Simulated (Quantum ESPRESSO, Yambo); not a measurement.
Planning a run of Yambo 5.3.0 on MgH2 (P4_2/mnm). The input:

```
HF_and_locXC
gw0
dyson
ppa
em1d
rim_cut
RandQpts= 1000000
RandGvec= 1 RL
EXXRLvcs= 76 Ry
VXCRLvcs= 304 Ry
Chimod= "HARTREE"
% BndsRnXp
 1 | 126 |
%
NGsBlkXp= 12.5 Ry
% LongDrXp
 1 | 1 | 1 |
%
% GbndRnge
 1 | 126 |
%
DysSolver= "n"
ExtendOut
PPAPntXp= 27.21138 eV
% QPkrange
 4 | 4 | 11 | 14 |
 18 | 18 | 11 | 14 |
 21 | 21 | 11 | 14 |
 1 | 1 | 11 | 14 |
%
GDamping= 0.01 eV
```

```sh
OMP_NUM_THREADS=2 mpirun -n 2 yambo -F gw7.in -J gw7,gw1_W -C gw7 > gw7.log
```

The stored states that it reads are on a 4×4×4 mesh. It takes space group P4_2/mnm (No. 136, tetragonal). The conventional cell has a = 4.517 Å, b = 4.517 Å, c = 3.020 Å, α = 90.00°, β = 90.00°, γ = 90.00°. Nearest to Mg lie 6 H at 1.95 Å. Nearest to H lie 3 Mg at 1.95 Å. Farther neighbours are not listed.

Q: Estimate wall time and host memory on 2 MPI ranks of Arm Neoverse V1, shared host.

It took 2 min; on shared hardware allow 61 s to 4.1 min. Peak host memory was 0.97 GiB.

The screening grows as filled bands × empty bands × pairs of k points, times the square of the screening basis for the matrix.

[Paths, hosts, dates, memory and timing lines, banners, echoed tables and standing remarks are left out of the program output.]

[Logs are printed without paths, hosts, clocks, repeated set-up lines and the standing remarks that a program may print on its own settings, such as how far it seeks lower states.]

[Runs of the session that timed out or met a known fault of the program may be left out.]

[Hosts, paths, dates, database ids (printed as entryN), source tags and the programs' standing remarks are cut or masked in the printed files.]

[This study's Quantum ESPRESSO runs used version 7.5.]
